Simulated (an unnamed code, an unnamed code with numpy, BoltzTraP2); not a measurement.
# Carriers in Sr2HN, part 4 of 5

Aim: where do the bands of Sr2HN have their extrema, how heavy are electrons and holes, and what Seebeck coefficient follows?

unnamed code; DFT PBEsol, scalar-relativistic, plane waves, PAW.

So far. Step 5 (Band mesh and path): On this path the gap is indirect, 1.75 eV, with the valence top between T and H2 and the conduction bottom at L. The least direct gap is 1.78 eV. Step 8 (Effective masses): The refined gap is 1.751 eV, 98 meV under the value on the ground-state mesh, which misses an extremum.

**9. Boltzmann transport at constant relaxation time**

The bands are interpolated by star functions and summed on a fine mesh. With rigid bands and one relaxation time τ, the Seebeck coefficient is free of τ and the conductivities scale with it.

This step: DFT PBEsol, scalar-relativistic, plane waves, PAW (unnamed code with numpy post-processing).

Numbers from this step:

| Item | Value |
| --- | --- |
| hole density-of-states mass at 300 K | 19.8 m_e, all valleys |
| electron density-of-states mass at 300 K | 1.48 m_e, all valleys; rough where light |
| gap used | 1.751 eV |

Rigid bands, constant relaxation time; rows that the mesh does not resolve are left out; y agrees with x. Transport, by row, the first 40 of 48 rows:

```
T (K)  doping (cm^-3, + holes)  mu - E_VBM (eV)  S x (uV/K)  S z (uV/K)  sigma/tau x (1/(Ω m s))  sigma/tau z (1/(Ω m s))  kappa_e/tau x (W/(m K s))  kappa_e/tau z (W/(m K s))  S² sigma/tau x (W/(m K² s))  S² sigma/tau z (W/(m K² s))  R_H, B along z (cm³/C)  Lorenz number (1e-8 V²/K²)  conductivity mass (m_e)  minority/majority carriers  mean S with tau ~ 1/DOS (uV/K)
  300                 -1.00e21            1.952       -59.7       -34.6                  3.49e19                  2.00e19                    2.55e14                    1.32e14                      1.24e11                      2.39e10                -0.00512                        2.39                    0.941                    3.60e-33                            -1.6
  300                 -3.00e20            1.848      -100.7       -87.2                  1.21e19                  8.77e18                    8.00e13                    5.22e13                      1.22e11                      6.67e10                 -0.0172                        2.15                    0.771                    6.60e-31                           -53.1
  300                 -1.00e20            1.789      -167.4        -157                  4.22e18                  3.28e18                    2.58e13                    1.82e13                      1.18e11                      8.08e10                 -0.0519                        1.98                    0.722                    1.90e-29                          -116.1
  300                 -3.00e19            1.746      -258.8      -249.1                  1.29e18                  1.03e18                    7.52e12                    5.44e12                      8.63e10                      6.38e10                  -0.175                        1.89                    0.704                    3.50e-28                          -203.6
  300                 -1.00e19            1.714      -349.6      -340.1                  4.32e17                  3.48e17                    2.48e12                    1.81e12                      5.27e10                      4.02e10                  -0.526                        1.86                    0.698                    3.60e-27                          -292.8
  300                 -3.00e18            1.681      -451.9      -442.5                  1.30e17                  1.05e17                    7.41e11                    5.41e11                      2.65e10                      2.05e10                   -1.76                        1.85                    0.696                    4.20e-26                          -394.5
  300                 -1.00e18            1.652      -546.2      -536.8                  4.33e16                  3.50e16                    2.47e11                    1.80e11                      1.29e10                      1.01e10                   -5.27                        1.85                    0.696                    3.90e-25                          -488.6
  300                 -1.00e17            1.593      -744.4        -735                  4.33e15                  3.50e15                    2.46e10                    1.80e10                       2.40e9                       1.89e9                   -52.7                        1.85                    0.696                    3.90e-23                          -686.8
  300                  1.00e17           0.2587        1059        1027                  4.13e14                  2.64e14                     1.70e9                     5.73e8                       4.63e8                       2.79e8                    51.5                        1.22                     7.76                    3.90e-23                            1002
  300                  1.00e18           0.1992       860.6         829                  4.13e15                  2.64e15                    1.70e10                     5.73e9                       3.06e9                       1.82e9                    5.15                        1.22                     7.76                    3.90e-25                           803.1
  300                  3.00e18           0.1708       765.9       734.3                  1.24e16                  7.92e15                    5.11e10                    1.72e10                       7.26e9                       4.27e9                    1.72                        1.22                     7.76                    4.30e-26                           708.5
  300                  1.00e19           0.1396       662.2       630.6                  4.12e16                  2.64e16                    1.70e11                    5.73e10                      1.81e10                      1.05e10                   0.515                        1.22                     7.76                    3.90e-27                           604.8
  300                  3.00e19           0.1112       567.6         536                  1.24e17                  7.91e16                    5.10e11                    1.72e11                      3.98e10                      2.27e10                   0.172                        1.22                     7.77                    4.30e-28                           510.4
  300                  1.00e20           0.0798       464.2       432.3                  4.11e17                  2.62e17                    1.70e12                    5.69e11                      8.85e10                      4.90e10                  0.0514                        1.22                      7.8                    3.90e-29                           407.4
  300                  3.00e20           0.0508       370.3       337.9                  1.22e18                  7.74e17                    5.07e12                    1.68e12                      1.67e11                      8.84e10                  0.0171                        1.23                     7.89                    4.20e-30                             315
  300                  1.00e21           0.0177       269.3         235                  3.93e18                  2.45e18                    1.66e13                    5.31e12                      2.85e11                      1.35e11                 0.00509                        1.25                      8.2                    3.50e-31                           219.2
  600                 -1.00e21            1.926      -116.9       -81.4                  3.22e19                  1.71e19                    4.24e14                    2.08e14                      4.39e11                      1.13e11                -0.00525                        2.16                     1.04                    4.40e-16                           -29.7
  600                 -3.00e20            1.817      -182.8      -152.5                  1.10e19                  7.09e18                    1.40e14                    7.20e13                      3.66e11                      1.65e11                 -0.0175                        2.02                    0.874                    1.20e-14                          -104.2
  600                 -1.00e20            1.741      -263.1      -235.9                  3.82e18                  2.62e18                    4.70e13                    2.49e13                      2.64e11                      1.46e11                 -0.0525                        1.93                    0.824                    1.60e-13                          -186.9
  600                 -3.00e19            1.672      -361.2      -335.4                  1.16e18                  8.18e17                    1.41e13                    7.56e12                      1.52e11                      9.20e10                  -0.175                         1.9                    0.807                    2.00e-12                          -285.6
  600                 -1.00e19            1.613      -454.3      -428.8                  3.89e17                  2.76e17                    4.69e12                    2.53e12                      8.03e10                      5.07e10                  -0.526                        1.88                    0.802                    1.90e-11                          -378.7
  600                 -3.00e18             1.55      -557.4      -532.1                  1.17e17                  8.30e16                    1.41e12                    7.59e11                      3.64e10                      2.35e10                   -1.75                        1.88                      0.8                    2.10e-10                          -481.9
  600                 -1.00e18            1.493      -651.9      -626.6                  3.90e16                  2.77e16                    4.69e11                    2.53e11                      1.66e10                      1.09e10                   -5.26                        1.88                      0.8                     1.90e-9                          -576.4
  600                 -1.00e17            1.374      -850.3        -825                  3.90e15                  2.77e15                    4.69e10                    2.53e10                       2.82e9                       1.89e9                   -52.6                        1.88                    0.799                     1.90e-7                          -774.7
  600                  1.00e17           0.5741        1136        1081                  3.09e14                  1.37e14                     2.52e9                     7.47e8                       3.98e8                       1.60e8                    98.7                        1.28                     11.2                     1.90e-7                               -
  600                  1.00e18           0.4551         937       882.8                  3.09e15                  1.37e15                    2.52e10                     7.44e9                       2.71e9                       1.07e9                    9.87                        1.28                     11.2                     1.90e-9                           945.4
  600                  3.00e18           0.3983       842.4       788.1                  9.26e15                  4.11e15                    7.55e10                    2.23e10                       6.57e9                       2.55e9                    3.29                        1.28                     11.2                    2.10e-10                           850.7
  600                  1.00e19            0.336       738.6       684.3                  3.09e16                  1.37e16                    2.52e11                    7.44e10                      1.68e10                       6.42e9                   0.987                        1.28                     11.2                    1.90e-11                             747
  600                  3.00e19           0.2792         644       589.7                  9.26e16                  4.11e16                    7.55e11                    2.23e11                      3.84e10                      1.43e10                   0.329                        1.28                     11.2                    2.10e-12                           652.4
  600                  1.00e20           0.2167       540.3       485.9                  3.08e17                  1.36e17                    2.52e12                    7.45e11                      9.00e10                      3.22e10                   0.099                        1.28                     11.2                    1.90e-13                           549.1
  600                  3.00e20           0.1594       445.8       391.2                  9.22e17                  4.06e17                    7.55e12                    2.24e12                      1.83e11                      6.21e10                  0.0333                        1.28                     11.3                    2.10e-14                           455.4
  600                  1.00e21           0.0953       342.8       287.2                  3.04e18                  1.31e18                    2.52e13                    7.53e12                      3.57e11                      1.08e11                  0.0102                        1.31                     11.4                    1.80e-15                           355.2
  900                 -1.00e21            1.888      -161.1      -130.9                  2.86e19                  1.44e19                    4.82e14                    2.63e14                      7.42e11                      2.47e11                -0.00542                         1.9                     1.18                    2.90e-10                             -67
  900                 -3.00e20            1.762      -243.2      -209.8                  9.54e18                  5.49e18                    1.62e14                    8.59e13                      5.64e11                      2.41e11                 -0.0181                        1.86                     1.03                     4.90e-9                          -151.1
  900                 -1.00e20            1.666      -329.9      -296.5                  3.30e18                  1.98e18                    5.59e13                    2.94e13                      3.59e11                      1.74e11                 -0.0542                        1.83                    0.986                     5.10e-8                          -239.1
  900                 -3.00e19            1.568      -430.6      -397.4                  1.00e18                  6.13e17                    1.70e13                    8.89e12                      1.86e11                      9.68e10                  -0.181                        1.82                    0.969                     6.00e-7                          -340.4
  900                 -1.00e19            1.481      -524.3      -491.2                  3.35e17                  2.06e17                    5.67e12                    2.97e12                      9.22e10                      4.97e10                  -0.542                        1.81                    0.964                     5.50e-6                          -434.3
  900                 -3.00e18            1.388      -627.7      -594.7                  1.01e17                  6.20e16                    1.70e12                    8.93e11                      3.97e10                      2.19e10                   -1.81                        1.81                    0.963                     6.10e-5                          -537.8
  900                 -1.00e18            1.302      -722.2      -689.2                  3.36e16                  2.07e16                    5.76e11                    3.00e11                      1.75e10                       9.83e9                   -5.42                        1.83                    0.962                     5.50e-4                          -632.3
  900                 -1.00e17            1.128      -906.4      -877.8                  3.55e15                  2.18e15                    1.33e11                    5.57e10                       2.92e9                       1.68e9                   -51.1                        3.86                        -                        0.05                          -825.9
```

Mean of the diagonal. The Seebeck coefficient by p-type doping:

```
p-type doping (cm^-3)  300 K (μV/K)  600 K (μV/K)  900 K (μV/K)
               1.0e17          1048          1117           194
               1.0e18           850           919           936
               3.0e18           755           824           857
               1.0e19           652           720           756
               3.0e19           557           626           661
               1.0e20           454           522           557
               3.0e20           360           428           463
               1.0e21           258           324           359
```

The density of states has structure finer than the step of the table below, so its rows give means over 0.2 eV, whole bins alone (the curve runs from -1.5 to 3.24 eV). Peaks (eV: height): -0.72: 5.39, -0.08: 24.0, 2.26: 4.39.

Table of density of states by energy, zero at the valence-band maximum; means over each step:

```
energy (eV)  density of states (states/eV/cell)
       -1.4                               0.273
       -1.2                               0.924
       -1.0                                2.33
       -0.8                                4.17
       -0.6                                2.51
       -0.4                                4.76
       -0.2                                8.08
        0.0                                6.91
        0.2                                   0
        0.4                                   0
        0.6                                   0
        0.8                                   0
        1.0                                   0
        1.2                                   0
        1.4                                   0
        1.6                                   0
        1.8                               0.205
        2.0                                1.18
        2.2                                2.99
        2.4                                2.41
        2.6                                2.43
        2.8                                2.91
        3.0                                2.93
```

Settings: bands on 18×18×18 points, 3245 star functions (5 a point), sums on 120×120×120; no shift of the gap.

The thermal density-of-states mass of electrons, 1.5 mₑ, agrees with 1.4 mₑ from the curvature and the valley count.

Wall times in the study that this comes from, which may hold more runs than are used here (unnamed code, PBEsol, Sr2HN, 4 atoms, cutoff 420 eV), all on 2 threads of Arm Neoverse V2, shared host:

| run | k-mesh | dense mesh | runs | wall time |
| --- | --- | --- | --- | --- |
| SCF | 6×6×6 | – | 1 | 1.2 s |
| cell relaxation | 9×9×9 | – | 2 | 6.4 to 27 s each |
| SCF, dense-mesh levels and bands, from a saved state | 9×9×9 | 18×18×18 | 1 | 18 s |
| SCF and states at listed k-points, from a saved state | 9×9×9 | – | 3 | 3.7 to 8.5 s each |

(Part 4 of 5 ends here.)

[Launcher and loader lines and one remark on files are left out of these logs.]

[Logs are printed without paths, hosts, clocks, repeated set-up lines and the standing remarks that a program may print on its own settings, such as how far it seeks lower states.]

[Hosts, paths, dates, database ids (printed as entryN), source tags and the programs' standing remarks are cut or masked in the printed files.]
